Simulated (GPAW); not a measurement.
RbBr (Fm-3m), treated twice.

The database entry behind the starting cell differs from later determinations by our own check (about 0.5 % short), so it need not match the best structure at ambient conditions.

```xyz
2
Lattice="0.0000 3.4270 3.4270 3.4270 0.0000 3.4270 3.4270 3.4270 0.0000" Properties=species:S:1:pos:R:3 pbc="T T T"
Rb    0.0000    0.0000    0.0000
Br    3.4270    3.4270    3.4270
```

The cell and positions come from the Crystallography Open Database and are kept as given unless a step says otherwise.

The first (GPAW, G0W0 on PBE, PAW, 4×4×4 mesh, 423 bands, screening to 175 eV, Godby-Needs plasmon pole) moved the gap on the mesh from 4.37 eV to 6.90 eV.

Question: What gap does the second give (GPAW, G0W0 with rALDA vertex on PBE, PAW, 4×4×4 mesh, 196 bands, screening to 105 eV, Godby-Needs plasmon pole)?

6.83 eV, that is −0.06 eV from the first. 

These stock PAW sets were not made for GW; the filled d or f shell of Br lies in the frozen core, which bears on start and correction.

In the G0W0 with rALDA vertex run levels were corrected at 1 k point alone, so a gap called «on the mesh» is the least over those, and an edge elsewhere would be missed.

Wall times in the study that this comes from, which may hold more runs than are used here (GPAW, PBE, RbBr, 2 atoms, k-mesh 4×4×4, cutoff 450 eV), all on 4 MPI ranks of Arm Neoverse V1, shared host:

| run | bands | screening cutoff | frequencies | wall time |
| --- | --- | --- | --- | --- |
| states at fixed density | 433 | – | – | 19 s |
| GW | 423 | 175 eV | plasmon pole | 19 min |
| GW | 196 | 105 eV | plasmon pole | 2.9 min |

Each time is that of one step. Some steps read the files of earlier runs, which need not all be listed here.

[Paths, hosts, dates, memory and timing lines, banners, echoed tables and standing remarks are left out of the program output.]

[Logs are printed without paths, hosts, clocks, repeated set-up lines and the standing remarks that a program may print on its own settings, such as how far it seeks lower states.]

[Runs of the session that timed out or met a known fault of the program may be left out.]

[Hosts, paths, dates, database ids (printed as entryN), source tags and the programs' standing remarks are cut or masked in the printed files.]
